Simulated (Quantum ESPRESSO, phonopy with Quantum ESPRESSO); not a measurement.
# CaF2 (Fm-3m): a volume series of phonon spectra, part 7 of 8

Wanted: mode Grüneisen parameters of CaF2 and a free-energy fit over volumes.

Experimental results on record:
- heat capacity C_P per formula unit 68.7 J/mol/K near room temperature (given in “High-Throughput Prediction of Finite-Temperature Properties using the Quasi-Harmonic Approximation”, 2016, arXiv:1603.06924)

Quantum ESPRESSO 7.5; DFT PBE, scalar-relativistic, plane waves, GBRV ultrasoft pseudopotentials.

So far. Step 13 (Ground state at this cell, V/V0 0.985): The run ends at a pressure of 1.23 GPa. Step 14 (Zone-centre response): The Born charges sum to zero within 0.0015 e; the rest is removed before use. Acoustic frequencies in this log differ from zero by the error of the sum rule, which ph.x does not impose.

## Step 15: A displaced supercell

One atom (for the harmonic constants) or a pair of atoms (for the cubic ones) is moved by a few hundredths of an ångström; the forces on all atoms give a column of force constants. The threshold is tight because the forces are small.

System of this step: CaF2. It takes space group Imm2 (No. 44, orthorhombic). Conventional cell: a = 7.751 Å, b = 10.962 Å, c = 7.751 Å, α = 90.00°, β = 90.00°, γ = 90.00°. Ca has 8 F at 2.36 to 2.39 Å nearest. Nearest to Ca lie 8 F at 2.37 Å. Ca has 8 F at 2.37 Å nearest. Nearest to F lie 4 Ca at 2.36 to 2.37 Å. Farther neighbours and most contacts between anions are not listed.

disp-00001.in

```
&control
   calculation = 'scf'
   prefix = 'x'
   outdir = './tmp'
   pseudo_dir = './pseudo'
   tprnfor = .true.
   disk_io = 'none'
/
&system
   ibrav = 0
   nat = 24
   ntyp = 2
   ecutwfc = 45.0
   ecutrho = 270.0
   occupations = 'fixed'
   nbnd = 98
/
&electrons
   conv_thr = 1.0d-11
   mixing_beta = 0.7
   electron_maxstep = 100
/
ATOMIC_SPECIES
 Ca     40.0780  Ca.upf
 F      18.9984  F.upf
CELL_PARAMETERS angstrom
     0.000000000    5.480950353    5.480950353
     5.480950353    0.000000000    5.480950353
     5.480950353    5.480950353    0.000000000
ATOMIC_POSITIONS crystal
 Ca     0.002580234   0.000000000   0.000000000
 Ca     0.500000000   0.000000000   0.000000000
 Ca     0.000000000   0.500000000   0.000000000
 Ca     0.500000000   0.500000000   0.000000000
 Ca     0.000000000   0.000000000   0.500000000
 Ca     0.500000000   0.000000000   0.500000000
 Ca     0.000000000   0.500000000   0.500000000
 Ca     0.500000000   0.500000000   0.500000000
 F      0.125000000   0.125000000   0.125000000
 F      0.625000000   0.125000000   0.125000000
 F      0.125000000   0.625000000   0.125000000
 F      0.625000000   0.625000000   0.125000000
 F      0.125000000   0.125000000   0.625000000
 F      0.625000000   0.125000000   0.625000000
 F      0.125000000   0.625000000   0.625000000
 F      0.625000000   0.625000000   0.625000000
 F      0.375000000   0.375000000   0.375000000
 F      0.875000000   0.375000000   0.375000000
 F      0.375000000   0.875000000   0.375000000
 F      0.875000000   0.875000000   0.375000000
 F      0.375000000   0.375000000   0.875000000
 F      0.875000000   0.375000000   0.875000000
 F      0.375000000   0.875000000   0.875000000
 F      0.875000000   0.875000000   0.875000000
K_POINTS automatic
 3 3 3 0 0 0
```

Command:

```bash
$ OMP_NUM_THREADS=1 mpirun -n 2 pw.x -nk 2 -in disp-00001.in > disp-00001.out
```

The program printed:

```text
[banner, memory and clock lines left out]
Program PWSCF v.7.5

     Message from routine setup:
     using ibrav=0 with symmetry is DISCOURAGED, use correct ibrav instead

     G-vector sticks info

     bravais-lattice index     =            0
     lattice parameter (alat)  =      14.6477  a.u.
     unit-cell volume          =    2222.2566 (a.u.)^3
     number of atoms/cell      =           24
     number of atomic types    =            2
     number of electrons       =       192.00
[...]
atom    1 type  1   force =    -0.00000000   -0.00403727   -0.00403727
     atom    2 type  1   force =    -0.00000000    0.00153172    0.00153172
     atom    3 type  1   force =     0.00082982   -0.00054646    0.00070157
[...]
atom   23 type  2   force =    -0.00011679    0.00045077    0.00045077
     atom   24 type  2   force =     0.00004483    0.00037450    0.00037450

     Total force =     0.006776     Total SCF correction =     0.000000
     Message from routine punch:
     Nothing written, as per user request (disk_io='none')
[key lines of the parts left out:]
!    total energy              =   -1381.67684302 Ry
convergence has been achieved in  15 iterations
```

Elapsed: 6.6 min, on 2 MPI ranks of Arm Neoverse N1, shared host.

## Step 16: Lattice dynamics at this volume, V/V0 0.985

This step: DFT PBE, scalar-relativistic, plane waves, GBRV ultrasoft pseudopotentials (phonopy with Quantum ESPRESSO 4.10.0 / 7.5).

Wall time 7.2 min (4 threads); 28 min of CPU time.

No mode is imaginary beyond numerical noise along the path. The highest zone-centre mode (no LO–TO term) moved by +2.4 % for a volume change of -1.5 %.

The time given is that of the 2 pw.x runs on displaced cells behind this step.

## Step 17: Ground state at this cell, V/V0 1.03

A tight ground state at this cell gives the energy of this member; its pressure is the stress at this cutoff, which can carry an offset from the finite basis.

This step: DFT PBE, scalar-relativistic, plane waves, GBRV ultrasoft pseudopotentials (Quantum ESPRESSO 7.5).

System of this step: CaF2. It takes space group Fm-3m (No. 225, cubic). The conventional cell has a = 5.563 Å, b = 5.563 Å, c = 5.563 Å, α = 90.00°, β = 90.00°, γ = 90.00°. Nearest to Ca lie 8 F at 2.41 Å. F has 4 Ca at 2.41 Å nearest. Farther neighbours and most contacts between anions are not listed.

scf.in

```
&control
   calculation = 'scf'
   prefix = 'x'
   outdir = './tmp'
   pseudo_dir = './pseudo'
   tprnfor = .true.
   tstress = .true.
/
&system
   ibrav = 0
   nat = 3
   ntyp = 2
   ecutwfc = 45.0
   ecutrho = 270.0
   occupations = 'fixed'
   nbnd = 14
/
&electrons
   conv_thr = 1.0d-12
   mixing_beta = 0.7
   electron_maxstep = 100
/
ATOMIC_SPECIES
 Ca     40.0780  Ca.upf
 F      18.9984  F.upf
CELL_PARAMETERS angstrom
     0.000000000    2.781588426    2.781588426
     2.781588426    0.000000000    2.781588426
     2.781588426    2.781588426    0.000000000
ATOMIC_POSITIONS crystal
 Ca     0.000000000   0.000000000   0.000000000
 F      0.250000000   0.250000000   0.250000000
 F      0.750000000   0.750000000   0.750000000
K_POINTS automatic
 8 8 8 0 0 0
```

Command:

```bash
$ OMP_NUM_THREADS=1 mpirun -n 4 pw.x -nk 4 -in scf.in > scf.out
```

The program printed:

```text
[banner, memory and clock lines left out]
Program PWSCF v.7.5

     Message from routine setup:
     using ibrav=0 with symmetry is DISCOURAGED, use correct ibrav instead

     G-vector sticks info

     bravais-lattice index     =            0
     lattice parameter (alat)  =       7.4337  a.u.
     unit-cell volume          =     290.4726 (a.u.)^3
     number of atoms/cell      =            3
     number of atomic types    =            2
     number of electrons       =        24.00
[...]
atom    3 type  2   force =     0.00000000    0.00000000   -0.00000000

     Total force =     0.000000     Total SCF correction =     0.000000

     Computing stress (Cartesian axis) and pressure

          total   stress  (Ry/bohr**3)                   (kbar)     P=      -21.40
[...]
-0.00000000  -0.00014547   0.00000000           -0.00      -21.40        0.00
   0.00000000  -0.00000000  -0.00014547            0.00       -0.00      -21.40

     XML data file, charge density, pseudopotentials, collected wavefunctions
[key lines of the parts left out:]
!    total energy              =    -172.70919392 Ry
convergence has been achieved in  13 iterations
```

The job ended after 7.1 s (4 MPI ranks).

The run ends at a pressure of -2.14 GPa.

## Step 18: Zone-centre response

In a polar crystal the Born charges and ε∞ give the long-range dipole term that a finite supercell misses. They are those of this k-mesh and were not tested on a denser one; where the gap is small they converge slowly, and the LO modes with them.

ph.in

```
phonons
&inputph
   prefix = 'x'
   outdir = './tmp'
   fildyn = 'x.dyn'
   tr2_ph = 1.0d-18
   epsil = .true.
/
0.000000000 0.000000000 0.000000000
```

scf.in is that of step 17.

Command:

```bash
$ OMP_NUM_THREADS=1 mpirun -n 4 ph.x -nk 4 -in ph.in > ph.out
```

The program printed:

```text
[banner, memory and clock lines left out]
Program PHONON v.7.5

     ./tmp/x.save/

     IMPORTANT: XC functional enforced from input :
     Exchange-correlation= PBE
                           (   1   4   3   4   0   0   0)
     Any further DFT definition will be discarded
     Please, verify this is what you really want

     G-vector sticks info

     Check: negative core charge=   -0.000002
     Reading collected, re-writing distributed wavefunctions in ./tmp/

     Number and degeneracy of irreps per q-point
       N         xq(1)         xq(2)         xq(3)   N irreps
[...]
freq (    1) =       0.284518 [THz] =       9.490502 [cm-1]
     freq (    2) =       0.284518 [THz] =       9.490502 [cm-1]
     freq (    3) =       0.284518 [THz] =       9.490502 [cm-1]
[...]
freq (    8) =       8.763266 [THz] =     292.311093 [cm-1]
     freq (    9) =       8.763266 [THz] =     292.311093 [cm-1]
 **************************************************************************

     Mode symmetry, O_h (m-3m)  point group:

     freq (   1-   3) =          9.5  [cm-1]   --> T_1u G_15  G_4- I
     freq (   4-   6) =        209.9  [cm-1]   --> T_1u G_15  G_4- I
     freq (   7-   9) =        292.3  [cm-1]   --> T_2g G_25' G_5+ R
```

The job ended after 2 min (4 MPI ranks; 8.1 min of CPU time).

ε∞:

```
2.24 0.00 0.00
0.00 2.24 0.00
0.00 0.00 2.24
```

The Born charges sum to zero within 0.0015 e; the rest is removed before use. Acoustic frequencies in this log differ from zero by the error of the sum rule, which ph.x does not impose.

## Step 19: Forces on a displaced cell

One atom (for the harmonic constants) or a pair of atoms (for the cubic ones) is moved by a few hundredths of an ångström; the forces on all atoms give a column of force constants. The threshold is tight because the forces are small.

System of this step: CaF2. It takes space group Imm2 (No. 44, orthorhombic). Conventional cell: a = 7.868 Å, b = 11.126 Å, c = 7.868 Å, α = 90.00°, β = 90.00°, γ = 90.00°. Ca has 8 F at 2.39 to 2.43 Å nearest. Nearest to Ca lie 8 F at 2.41 Å. Ca has 8 F at 2.41 Å nearest. Nearest to F lie 4 Ca at 2.39 to 2.41 Å. Farther neighbours and most contacts between anions are not listed.

disp-00001.in, as its differences from that of step 15:

```diff
@@ -26,7 +26,7 @@
 CELL_PARAMETERS angstrom
-     0.000000000    5.480950353    5.480950353
-     5.480950353    0.000000000    5.480950353
-     5.480950353    5.480950353    0.000000000
+     0.000000000    5.563176852    5.563176852
+     5.563176852    0.000000000    5.563176852
+     5.563176852    5.563176852    0.000000000
 ATOMIC_POSITIONS crystal
- Ca     0.002580234   0.000000000   0.000000000
+ Ca     0.002542097   0.000000000   0.000000000
  Ca     0.500000000   0.000000000   0.000000000
```

Command:

```bash
$ OMP_NUM_THREADS=1 mpirun -n 2 pw.x -nk 2 -in disp-00001.in > disp-00001.out
```

The program printed:

```text
[banner, memory and clock lines left out]
Program PWSCF v.7.5

     Message from routine setup:
     using ibrav=0 with symmetry is DISCOURAGED, use correct ibrav instead

     G-vector sticks info

     bravais-lattice index     =            0
     lattice parameter (alat)  =      14.8675  a.u.
     unit-cell volume          =    2323.7810 (a.u.)^3
     number of atoms/cell      =           24
     number of atomic types    =            2
     number of electrons       =       192.00
[...]
atom    1 type  1   force =     0.00000000   -0.00342458   -0.00342458
     atom    2 type  1   force =    -0.00000000    0.00146142    0.00146142
     atom    3 type  1   force =     0.00079069   -0.00052731    0.00067057
[...]
atom   23 type  2   force =     0.00004620    0.00029974    0.00029974
     atom   24 type  2   force =    -0.00010504    0.00023414    0.00023414

     Total force =     0.005923     Total SCF correction =     0.000001
     Message from routine punch:
     Nothing written, as per user request (disk_io='none')
[key lines of the parts left out:]
!    total energy              =   -1381.67346186 Ry
convergence has been achieved in  14 iterations
```

It took 6.3 min on 2 MPI ranks; 12 min of CPU time.

## Step 20: Phonons, V/V0 1.03

This step: DFT PBE, scalar-relativistic, plane waves, GBRV ultrasoft pseudopotentials (phonopy with Quantum ESPRESSO 4.10.0 / 7.5).

Elapsed: 8.9 min, on 4 threads.

No mode is imaginary beyond numerical noise along the path. The highest zone-centre mode (no LO–TO term) moved by -4.6 % for a volume change of +3.0 %.

The time given is that of the 2 pw.x runs on displaced cells behind this step.

## Step 21: Ground state at this cell, V/V0 0.97

A tight ground state at this cell gives the energy of this member; its pressure is the stress at this cutoff, which can carry an offset from the finite basis.

This step: DFT PBE, scalar-relativistic, plane waves, GBRV ultrasoft pseudopotentials (Quantum ESPRESSO 7.5).

System of this step: CaF2. Symmetry: Fm-3m, No. 225, cubic system. Conventional cell: a = 5.453 Å, b = 5.453 Å, c = 5.453 Å, α = 90.00°, β = 90.00°, γ = 90.00°. Nearest to Ca lie 8 F at 2.36 Å. Nearest to F lie 4 Ca at 2.36 Å. Farther neighbours and most contacts between anions are not listed.

scf.in, as its differences from that of step 18:

```diff
@@ -26,5 +26,5 @@
 CELL_PARAMETERS angstrom
-     0.000000000    2.781588426    2.781588426
-     2.781588426    0.000000000    2.781588426
-     2.781588426    2.781588426    0.000000000
+     0.000000000    2.726492917    2.726492917
+     2.726492917    0.000000000    2.726492917
+     2.726492917    2.726492917    0.000000000
 ATOMIC_POSITIONS crystal
```

Command:

```bash
$ OMP_NUM_THREADS=1 mpirun -n 4 pw.x -nk 4 -in scf.in > scf.out
```

The program printed:

```text
[banner, memory and clock lines left out]
Program PWSCF v.7.5

     Message from routine setup:
     using ibrav=0 with symmetry is DISCOURAGED, use correct ibrav instead

     G-vector sticks info

     bravais-lattice index     =            0
     lattice parameter (alat)  =       7.2865  a.u.
     unit-cell volume          =     273.5519 (a.u.)^3
     number of atoms/cell      =            3
     number of atomic types    =            2
     number of electrons       =        24.00
[...]
atom    3 type  2   force =    -0.00000000    0.00000000    0.00000000

     Total force =     0.000000     Total SCF correction =     0.000000

     Computing stress (Cartesian axis) and pressure

          total   stress  (Ry/bohr**3)                   (kbar)     P=       25.55
[...]
0.00000000   0.00017369   0.00000000            0.00       25.55        0.00
   0.00000000   0.00000000   0.00017369            0.00        0.00       25.55

     XML data file, charge density, pseudopotentials, collected wavefunctions
[key lines of the parts left out:]
!    total energy              =    -172.70906847 Ry
convergence has been achieved in  12 iterations
```

The job ended after 7 s (4 MPI ranks).

The run ends at a pressure of 2.56 GPa.

## Step 22: Born charges and dielectric tensor

In a polar crystal the Born charges and ε∞ give the long-range dipole term that a finite supercell misses. They are those of this k-mesh and were not tested on a denser one; where the gap is small they converge slowly, and the LO modes with them.

ph.in is that of step 18.

scf.in is that of step 21.

Command:

```bash
$ OMP_NUM_THREADS=1 mpirun -n 4 ph.x -nk 4 -in ph.in > ph.out
```

The program printed:

```text
[banner, memory and clock lines left out]
Program PHONON v.7.5

     ./tmp/x.save/

     IMPORTANT: XC functional enforced from input :
     Exchange-correlation= PBE
                           (   1   4   3   4   0   0   0)
     Any further DFT definition will be discarded
     Please, verify this is what you really want

     G-vector sticks info

     Check: negative core charge=   -0.000001
     Reading collected, re-writing distributed wavefunctions in ./tmp/

     Number and degeneracy of irreps per q-point
       N         xq(1)         xq(2)         xq(3)   N irreps
[...]
freq (    1) =       0.291256 [THz] =       9.715261 [cm-1]
     freq (    2) =       0.291256 [THz] =       9.715261 [cm-1]
     freq (    3) =       0.291256 [THz] =       9.715261 [cm-1]
[...]
freq (    8) =       9.628863 [THz] =     321.184294 [cm-1]
     freq (    9) =       9.628863 [THz] =     321.184294 [cm-1]
 **************************************************************************

     Mode symmetry, O_h (m-3m)  point group:

     freq (   1-   3) =          9.7  [cm-1]   --> T_1u G_15  G_4- I
     freq (   4-   6) =        249.5  [cm-1]   --> T_1u G_15  G_4- I
     freq (   7-   9) =        321.2  [cm-1]   --> T_2g G_25' G_5+ R
```

It took 2 min on 4 MPI ranks; 8 min of CPU time.

The Born charges sum to zero within 0.0016 e; the rest is removed before use. Acoustic frequencies in this log differ from zero by the error of the sum rule, which ph.x does not impose.

## Step 23: A displaced supercell

One atom (for the harmonic constants) or a pair of atoms (for the cubic ones) is moved by a few hundredths of an ångström; the forces on all atoms give a column of force constants. The threshold is tight because the forces are small.

System of this step: CaF2. It takes space group Imm2 (No. 44, orthorhombic). Conventional cell: a = 7.712 Å, b = 10.906 Å, c = 7.712 Å, α = 90.00°, β = 90.00°, γ = 90.00°. Nearest to Ca lie 8 F at 2.34 to 2.38 Å. Nearest to Ca lie 8 F at 2.36 Å. Ca has 8 F at 2.36 Å nearest. Nearest to F lie 4 Ca at 2.34 to 2.36 Å. Farther neighbours and most contacts between anions are not listed.

disp-00001.in, as its differences from that of step 19:

```diff
@@ -26,7 +26,7 @@
 CELL_PARAMETERS angstrom
-     0.000000000    5.563176852    5.563176852
-     5.563176852    0.000000000    5.563176852
-     5.563176852    5.563176852    0.000000000
+     0.000000000    5.452985834    5.452985834
+     5.452985834    0.000000000    5.452985834
+     5.452985834    5.452985834    0.000000000
 ATOMIC_POSITIONS crystal
- Ca     0.002542097   0.000000000   0.000000000
+ Ca     0.002593466   0.000000000   0.000000000
  Ca     0.500000000   0.000000000   0.000000000
```

Command:

```bash
$ OMP_NUM_THREADS=1 mpirun -n 2 pw.x -nk 2 -in disp-00001.in > disp-00001.out
```

The program printed:

```text
[banner, memory and clock lines left out]
Program PWSCF v.7.5

     Message from routine setup:
     using ibrav=0 with symmetry is DISCOURAGED, use correct ibrav instead

     G-vector sticks info

     bravais-lattice index     =            0
     lattice parameter (alat)  =      14.5730  a.u.
     unit-cell volume          =    2188.4151 (a.u.)^3
     number of atoms/cell      =           24
     number of atomic types    =            2
     number of electrons       =       192.00
[...]
atom    1 type  1   force =    -0.00000000   -0.00426535   -0.00426535
     atom    2 type  1   force =    -0.00000000    0.00155714    0.00155714
     atom    3 type  1   force =     0.00084397   -0.00055329    0.00071264
[...]
atom   23 type  2   force =    -0.00017861    0.00050771    0.00050771
     atom   24 type  2   force =     0.00010172    0.00042747    0.00042747

     Total force =     0.007105     Total SCF correction =     0.000001
     Message from routine punch:
     Nothing written, as per user request (disk_io='none')
[key lines of the parts left out:]
!    total energy              =   -1381.67243868 Ry
convergence has been achieved in  13 iterations
```

Run time: 5.8 min. Hardware: 2 MPI ranks; 12 min of CPU time.

## Step 24: Phonons, V/V0 0.97

This step: DFT PBE, scalar-relativistic, plane waves, GBRV ultrasoft pseudopotentials (phonopy with Quantum ESPRESSO 4.10.0 / 7.5).

The job ended after 7.3 min (4 threads).

No mode is imaginary beyond numerical noise along the path. The highest zone-centre mode (no LO–TO term) moved by +4.9 % for a volume change of -3.0 %.

The time given is that of the 2 pw.x runs on displaced cells behind this step.

(Part 7 of 8 ends here.)

[Logs are printed without paths, hosts, clocks, repeated set-up lines and the standing remarks that a program may print on its own settings, such as how far it seeks lower states.]

[Hosts, paths, dates, database ids (printed as entryN), source tags and the programs' standing remarks are cut or masked in the printed files.]

[A step with changed settings may run another functional than the one named; its input shows which.]

[Of the runs on displaced cells, only some may be shown.]
